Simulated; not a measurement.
# Al3GaN4 (Pm):Ga_Al (site 1), thermodynamic levels from a 96-atom cell

Aim: at which Fermi levels does Ga_Al (site 1) in Al3GaN4 (Pm) change its charge? The model is a cell of 96 host atoms with 1 Al taken out and 1 Ga put in.

Calculated with an electronic-structure code; place-levels on PBEsol runs: charge-transition levels and formation energies with image-charge correction and potential alignment at the atomic sites.

## (1) The starting structure

The cell holds 96 atoms: 35 Al, 13 Ga and 48 N. Cell: a = 10.087 Å, b = 9.390 Å, c = 10.836 Å, α = 90.0°, β = 90.0°, γ = 90.0°. It derives from Al3GaN4 (space group Pm). Nearest the centre at fractional (0.500, 0.500, 0.417): Ga66 at 0.00 Å, N85 at 1.90 Å, N69 at 1.90 Å, N23 at 1.90 Å, N78 at 1.90 Å, Al73 at 3.10 Å, Ga68 at 3.10 Å, Ga84 at 3.10 Å.

Known beforehand: the electronic dielectric constant, (4.99, 4.79, 4.80), and the static one, (9.98, 8.63, 8.67), from a response run on this crystal (DFPT, PBEsol) at that run's own cell.

The cell's shortest repeat is 9.4 Å.

## (2) The runs of each charge state

Levels follow from differences of total energies between charge states, each relaxed by itself.

Each atom starts 0.05 Å or so off its site in a random direction: a symmetric start keeps its symmetry, and would miss off-centre moves and Jahn–Teller distortions. Forces are taken at one point at (¼, ¼, ¼). The cell holds 1 electron more than the neutral one, with a uniform background that keeps it neutral on the whole. The electron count is odd, so at least one spin is unpaired; this run locks the moment at 1 μB.

The sampling was tested on the host first: at the k-points planned (1x1x1 shifted 0.25 0.25 0.25) its energy lies 0.000 eV an atom from the dense-mesh value, under the bound of 0.02 eV set for this test; that bounds the host's error, not the defect's.

One state's input; the others differ in charge, spin, start and seed, and in occupations where the table says so.

The input, qm1_M1.relax/input.yaml:

```yaml
crystal:
  lattice:
    - [5.04346018, 0.0, 0.00012639]
    - [0.0, 3.13005226, 0.0]
    - [-0.00322408, 0.0, 5.41800952]
  atoms:
    - { symbol: Al, position: [0.50022857, 0.5, 0.16733093] }
    - { symbol: Al, position: [0.00091951, 0.5, 0.83480524] }
    - { symbol: Al, position: [0.00108727, 0.0, 0.33169215] }
    - { symbol: Ga, position: [0.49941951, 0.0, 0.66620202] }
    - { symbol: "N", position: [0.11117457, 0.0, 0.66632662] }
    - { symbol: "N", position: [0.12245535, 0.5, 0.16715505] }
    - { symbol: "N", position: [0.6251239, 0.5, 0.84019356] }
    - { symbol: "N", position: [0.62319033, 0.0, 0.32629544] }
  supercell: [2, 3, 2]
  defects: [{ substitution: { at: 65, symbol: Ga } }]
total_charge: -1
basis:
  ecutwfc: 420
  xc_grid: 2
hamiltonian:
  xc: pbesol
kpoints:
  mp_grid: { grid: [1, 1, 1], shift: [0.25, 0.25, 0.25] }
magnetization:
  spin_polarized: true
  initial_magnetization: 1
  spin_locking: { lock_magnetization: hard }
scf:
  occupations: { method: fixed }
  max_iter: 80
output:
  forces: true
  charged_corrections: { epsilon: [4.99, 4.79, 4.8], static_epsilon: [9.98, 8.63, 8.67] }
relax:
  f_tol: 0.02
  max_steps: 80
  random_displacement: { amplitude: 0.05, seed: 6957 }
checkpoint:
  write: "../qm1_M1.relax.run"
  compress: false
  write_wavefunctions: true
  write_every: 100000
```

The run is started by

```sh
$ dft run input.yaml --threads 4 --pin off --max-ram 7536MiB --backend cpu --events-out ev --progress --plain --runs-dir out
```

The relaxed structure is kept and the sampling changed to a 2×2×2 shifted mesh.

The run of this state that the levels use, under PBEsol:

The input, qm1_M1.point/input.yaml:

```yaml
crystal:
  checkpoint: "../qm1_M1.relax.run"
  host: checkpoint
total_charge: -1
basis:
  ecutwfc: 420
  xc_grid: 2
hamiltonian:
  xc: pbesol
kpoints:
  mp_grid: { grid: [2, 2, 2], shift: [0.5, 0.5, 0.5] }
magnetization:
  spin_polarized: true
  initial_magnetization: 1
  spin_locking: { lock_magnetization: hard }
scf:
  occupations: { method: fermi_dirac, width: 0.01 }
  max_iter: 80
output:
  forces: true
  eigenvalues: true
  charged_corrections:
    epsilon: [4.99, 4.79, 4.8]
    static_epsilon: [9.98, 8.63, 8.67]
    defect_position: [0.50046, 0.5, 0.417403]
  eigenstates: { localisation: true }
  populations: true
  efg: {}
  band_densities: [{ bands: [v1, v1] }, { bands: [c1, c1] }]
  write_density: true
  write_potential: true
  volumetric_format: npy
checkpoint:
  read: "../qm1_M1.relax.run"
  write: "../qm1_M1.point.run"
  compress: false
  write_wavefunctions: false
  write_every: 100000
```

Relaxations under PBEsol at one point at (¼, ¼, ¼); times on 4 threads of Arm Neoverse V1, shared host:

```
charge  moment (μB)  occupations    outcome  steps  largest displacement against the far atoms (Å)     time
    −1            1        fixed  converged      5                                            0.06  3.3 min
     0            0        fixed  converged      5                                            0.05     98 s
    +1            1        fixed  converged      7                                            0.05    6 min
```

Single points under PBEsol at a 2×2×2 shifted mesh; times on 4 threads of Arm Neoverse V1, shared host:

```
charge  moment (μB)  occupations    outcome     time
    −1            1  fermi-dirac  converged  5.7 min
     0            0  fermi-dirac  converged  2.7 min
    +1            1  fermi-dirac  converged  5.7 min
```

Distances (Å) from Ga66 to the nearest atoms after relaxation with PBEsol:

```
charge  moment (μB)      1.      2.      3.      4.       5.       6.
    −1            1  N 1.94  N 1.94  N 1.95  N 1.96  Al 3.10  Al 3.12
     0            0  N 1.94  N 1.94  N 1.94  N 1.95  Al 3.11  Al 3.11
    +1            1  N 1.94  N 1.94  N 1.94  N 1.95  Al 3.11  Ga 3.11
```

## (3) place-levels, PBEsol

A charged cell interacts with its images and the background, and its potential has another zero than the host's. place-levels removes the first by a point-charge model, screened by the static dielectric constant since the ions have relaxed around the charge, and the second by comparing potentials at atoms far from the defect.

The host is a run of the defect-free crystal in the same cutoffs, grids and k-points, so that basis and sampling errors cancel in part in the differences. Its band edges come from a run of the primitive cell that searches the zone for them. The host is run in a cell of 48 atoms on a matching mesh. Chemical potentials are energies per atom of Al (fcc) and Ga (alpha-Ga (Cmce)), run with the same functional and cutoff.

The input, levels.point.yaml:

```yaml
host:
  run: host.point.run
  levels_from: { run: edges.point.run }
states: [qm1_M1.point.run, q0.point.run, qp1_M1.point.run]
geometry_from:
  qm1_M1.point.run: qm1_M1.relax.run
  q0.point.run: q0.relax.run
  qp1_M1.point.run: qp1_M1.relax.run
  host.point.run: host.relax.run
chemical_potentials:
  Al:
    energy: -524.553864
    dataset: <sha256 of the dataset>
  Ga:
    energy: -3743.200989
    dataset: "<sha256 of the dataset>"
epsilon: [4.99, 4.79, 4.8]
static_epsilon: [9.98, 8.63, 8.67]
vertical:
  - { from: qm1_M1.point.run, to: qm1_M1.point_neutral.run }
  - { from: qp1_M1.point.run, to: qp1_M1.point_neutral.run }
```

The run is started by

```sh
$ dft place-levels levels.point.yaml -- --threads 4 --pin off --max-ram 7536MiB
```

Numbers of over 12 decimals in the logs are rounded to 6 here.

The log of the run:

```text
[... repeated set-up lines and file paths are left out, and long positions are rounded to six places ...]
(+1/0) 0.000 eV above the valence edge (-0.257 eV without the band-filling correction), 3.477 eV under the conduction edge
(0/-1) 3.496 eV above the valence edge (+4.369 eV without the band-filling correction), in the conduction band
formation energy of charge +1: +1.767 eV with the Fermi level at the valence edge
formation energy of charge 0: +1.767 eV with the Fermi level at the valence edge
formation energy of charge -1: +5.263 eV with the Fermi level at the valence edge
vertical -1 to 0: no energy, since no alignment is typed
  the change from vertical[0].from (qm1_M1.point.run) to vertical[0].to (qm1_M1.point_neutral.run): by its potential at epsilon [4.99, 4.79, 4.8] it stands at 0.483 0.500 0.401, with an rms radius of about 7.5 Å (4.3 4.1 4.6 Å across the planes of the cell's [...]
vertical +1 to 0: no energy, since no alignment is typed
  the change from vertical[1].from (qp1_M1.point.run) to vertical[1].to (qp1_M1.point_neutral.run): by its potential at epsilon [4.99, 4.79, 4.8] it stands at 0.613 0.497 0.384, with an rms radius of about 7.0 Å (4.0 4.1 4.1 Å across the planes of the cell's [...]
  edges by pbesol of host.levels_from (edges.point.run), its mesh sampled to repeats of 27.09 Å (the valence edge +0.128 eV and the conduction edge -0.782 eV from those of the host's own run), gap 3.477 eV; the host is sampled to repeats of 27.56 Å
  the defect's cells are sampled to repeats of 27.56 Å, like sampling
  charge +1: -85312.5647 eV with its correction of +0.199 eV, at epsilon [9.98, 8.63, 8.67], aligned at sites: -0.0227 eV, mean over 57 atomic sites at or beyond 4.70 Å from the defect at [0.5005, 0.5000, 0.4174], with +0.000000 for the charge's moments and [...]
  states[2] (qp1_M1.point.run): levels filled in part (TS 0.007 eV): its energy is of no whole electron's
  charge 0: +0.000 eV for its dipole among its images, +0.000 omitted
  charge -1: -85293.1072 eV with its correction of +0.078 eV, at epsilon [9.98, 8.63, 8.67], aligned at sites: +0.1442 eV, mean over 57 atomic sites at or beyond 4.70 Å from the defect at [0.5005, 0.5000, 0.4174], with +0.000000 for the charge's moments and [...]
  of states[2] (qp1_M1.point.run): it parts from the run at its places by a charge that spreads by about 4.1 Å along one vector (1.6 Å or more is wide), by its potential at epsilon [4.99, 4.79, 4.8], taken for that of held ions (one typed too small widens [...]
  of states[0] (qm1_M1.point.run): it parts from the run at its places by a charge that spreads by about 4.1 Å along one vector (1.6 Å or more is wide), by its potential at epsilon [4.99, 4.79, 4.8], taken for that of held ions (one typed too small widens [...]
  of vertical[0].from (qm1_M1.point.run): it parts from the run at its places by a charge that spreads by about 4.1 Å along one vector (1.6 Å or more is wide), by its potential at epsilon [4.99, 4.79, 4.8], taken for that of held ions (one typed too small [...]
  vertical[1].from (qp1_M1.point.run): levels filled in part (TS 0.007 eV): its energy is of no whole electron's
  of vertical[1].from (qp1_M1.point.run): it parts from the run at its places by a charge that spreads by about 4.1 Å along one vector (1.6 Å or more is wide), by its potential at epsilon [4.99, 4.79, 4.8], taken for that of held ions (one typed too small [...]
```

Elapsed: 0.44 s, on 4 threads of Arm Neoverse V1, shared host.

Levels between the charges placed, in eV above the valence top:

```
        gap (eV)  (+1/0)  (0/−1)
PBEsol      3.48    0.00    3.50
```

Corrections by state:

```
charge  moment (μB)  image terms and alignment (eV)  band filling (eV)                               ε used  over the lowest of its charge, as the program ranks them, band filling apart (eV)
    +1          1.0                           0.199             -0.257  principal values (8.63, 8.67, 9.98)                                                                              0.000
     0          0.0                           0.000                  -                                    -                                                                              0.000
    −1          1.0                           0.078             -0.874  principal values (8.63, 8.67, 9.98)                                                                              0.000
```

The charged structures listed were also run neutral, and place-levels reads from each pair, by the potential or the spins, how wide the charge is by which they differ; that can be the carrier of either run.

```
charge  rms radius (Å)  spread where it is widest against the cell (Å)  wide from (Å)  reading
    +1             7.0                                            4.08           1.63     wide
    −1             7.5                                            4.08           1.63     wide
```

The neutral runs of these pairs need not share the spin of the lowest neutral state, and very wide values only mean spread over the cell.

From the program's caveats on the states, each cut to its opening words:

- charge +1 (1 μB), −1 (1 μB): it parts from the run at its places by a charge that spreads by about 4.1 Å along one vector (1.6 Å or more is wide), by its potential at epsilon [4.99, 4.79, [...]
- charge +1 (1 μB): a band-filling correction moves a carrier to the host's band edge, which changes its energy by -0.257 eV
- charge −1 (1 μB): a band-filling correction moves a carrier to the host's band edge, which changes its energy by -0.874 eV

Formation energies (eV), elemental references (Δμ(Al) = 0.00 eV, Δμ(Ga) = 0.00 eV):

```
charge  Fermi level at the valence top  at the conduction bottom
    +1                            1.77                      5.24
     0                            1.77                      1.77
    −1                            5.26                      1.79
```

## (4) The same at the relaxations' own k-points

The relaxations' own energies give the levels at their sampling, for comparison.

The input, levels.relax_mesh.yaml:

```yaml
host:
  run: host.relax.run
  levels_from: { run: edges.relax.run }
states: [qm1_M1.relax.run, q0.relax.run, qp1_M1.relax.run]
chemical_potentials:
  Al:
    energy: -524.553864
    dataset: <sha256 of the dataset>
  Ga:
    energy: -3743.200989
    dataset: "<sha256 of the dataset>"
```

The run is started by

```sh
$ dft place-levels levels.relax_mesh.yaml -- --threads 4 --pin off --max-ram 7536MiB
```

The log of the run:

```text
(+1/0) 0.002 eV beneath the valence edge (-0.260 eV without the band-filling correction), in the valence band
[...]
formation energy of charge +1: +1.769 eV with the Fermi level at the valence edge
formation energy of charge 0: +1.767 eV with the Fermi level at the valence edge
formation energy of charge -1: +5.263 eV with the Fermi level at the valence edge
  edges by pbesol of host.levels_from (edges.relax.run), its mesh sampled to repeats of 27.09 Å (the valence edge +0.140 eV and the conduction edge -0.782 eV from those of the host's own run), gap 3.477 eV; the host is sampled to repeats of 13.78 Å
[... the lines on each state left out ...]
```

Wall time 0.16 s (4 threads).

Levels between neighbouring charges, in eV above the valence top:

```
                        gap (eV)  (+1/0)  (0/−1)
one point at (¼, ¼, ¼)      3.48    0.00    3.50
  a 2×2×2 shifted mesh      3.48    0.00    3.50
```

Going from one point at (¼, ¼, ¼) to a 2×2×2 shifted mesh moves formation energies against the elements by up to 0.00 eV; band-filling terms, which differ between samplings, are in these energies.

## (5) Levels against the band edges, r2SCAN

r2SCAN on the same structure is run to see how far the result rests on the functional, though not on the errors that semilocal functionals share; the sampling changes too, to one point at (¼, ¼, ¼), so differences hold both changes.

The input, qm1_M1.r2scan/input.yaml:

```yaml
crystal:
  checkpoint: "../qm1_M1.relax.run"
  host: checkpoint
total_charge: -1
basis:
  ecutwfc: 500
  xc_grid: 2
hamiltonian:
  xc: r2scan
kpoints:
  mp_grid: { grid: [1, 1, 1], shift: [0.25, 0.25, 0.25] }
magnetization:
  spin_polarized: true
  initial_magnetization: 1
  spin_locking: { lock_magnetization: hard }
scf:
  occupations: { method: fermi_dirac, width: 0.01 }
  max_iter: 80
output:
  forces: true
  eigenvalues: true
  charged_corrections:
    epsilon: [4.99, 4.79, 4.8]
    static_epsilon: [9.98, 8.63, 8.67]
    defect_position: [0.50046, 0.5, 0.417403]
checkpoint:
  write: "../qm1_M1.r2scan.run"
  compress: false
  write_wavefunctions: false
  write_every: 100000
```

Run time: 2.4 min. Hardware: 4 threads; peak memory 4.7 GiB; 9.6 min of CPU time.

The input, levels.r2scan.yaml:

```yaml
host:
  run: host.r2scan.run
  levels_from: { run: edges.r2scan.run }
states: [qm1_M1.r2scan.run, q0.r2scan.run, qp1_M1.r2scan.run]
geometry_from:
  qm1_M1.r2scan.run: qm1_M1.relax.run
  q0.r2scan.run: q0.relax.run
  qp1_M1.r2scan.run: qp1_M1.relax.run
  host.r2scan.run: host.relax.run
chemical_potentials:
  Al:
    energy: -540.416008
    dataset: <sha256 of the dataset>
  Ga:
    energy: -3790.266927
    dataset: "<sha256 of the dataset>"
```

The run is started by

```sh
$ dft place-levels levels.r2scan.yaml -- --threads 4 --pin off --max-ram 7536MiB
```

The log of the run:

```text
Error: geometry_from (host.relax.run): name the neutral relaxation on whose last places the host stands, to 0.0002 Å
```

The job ended after 0.05 s (4 threads).

The input was rejected at the start.

The program's message: “Error: geometry_from (host.relax.run): name the neutral relaxation on whose last places the host stands, to 0.0002 Å”

## (6) Results

```json
{
 "gap of the host": "3.48 eV (PBEsol)",
 "level (plus 1/0)": "0.00 eV above the valence top (-0.26 eV above the valence top without the band-filling term)",
 "level (0/minus 1)": "3.50 eV above the valence top, past the conduction bottom (4.37 eV above the valence top without the band-filling term)",
 "lowest of the charges placed, just above the valence top (0.02 eV)": "0",
 "lowest of the charges placed, just below the conduction bottom (0.02 eV)": "0",
 "lowest formation energy at mid-gap of the charges run, elemental references": "1.77 eV"
}
```

What this shows: Of the charges placed (−1, 0 and +1), 0 is the lowest from 0.02 eV above the valence top to 0.02 eV below the conduction bottom, a gap of 3.48 eV. States placed: +1 at 1 μB; 0 at 0 μB; −1 at 1 μB. Other spin states or structures, where not listed, weren't placed. The program finds carriers beyond a band edge of the host and adds a band-filling term at charge −1 (-0.87 eV) and +1 (-0.26 eV); steps to such a charge show no bound level, and a defect level inside a band would be read the same way. Going from one point at (¼, ¼, ¼) to a 2×2×2 shifted mesh moves formation energies against the elements by up to 0.00 eV; band-filling terms, which differ between samplings, are in these energies. Keep in mind: PBEsol makes the gap too small and tends to spread out bound carriers; where a gas molecule sets a chemical potential or the host's formation energy, its binding is uncorrected.

[Logs are printed without paths, hosts, clocks, repeated set-up lines and the standing remarks that a program may print on its own settings, such as how far it seeks lower states.]

[Hosts, paths, dates, database ids (printed as entryN), source tags and the programs' standing remarks are cut or masked in the printed files.]

[Where a table of states has a column of steps, it counts the stored structures, which are thinned; the runs took as many ionic steps or more.]

[A defect's name tells the site on which it was built; relaxed atoms can leave that site.]

[For some hosts the program warned that the k-mesh of the response run may be too coarse for force constants and the static dielectric constant; such warnings are not shown here.]
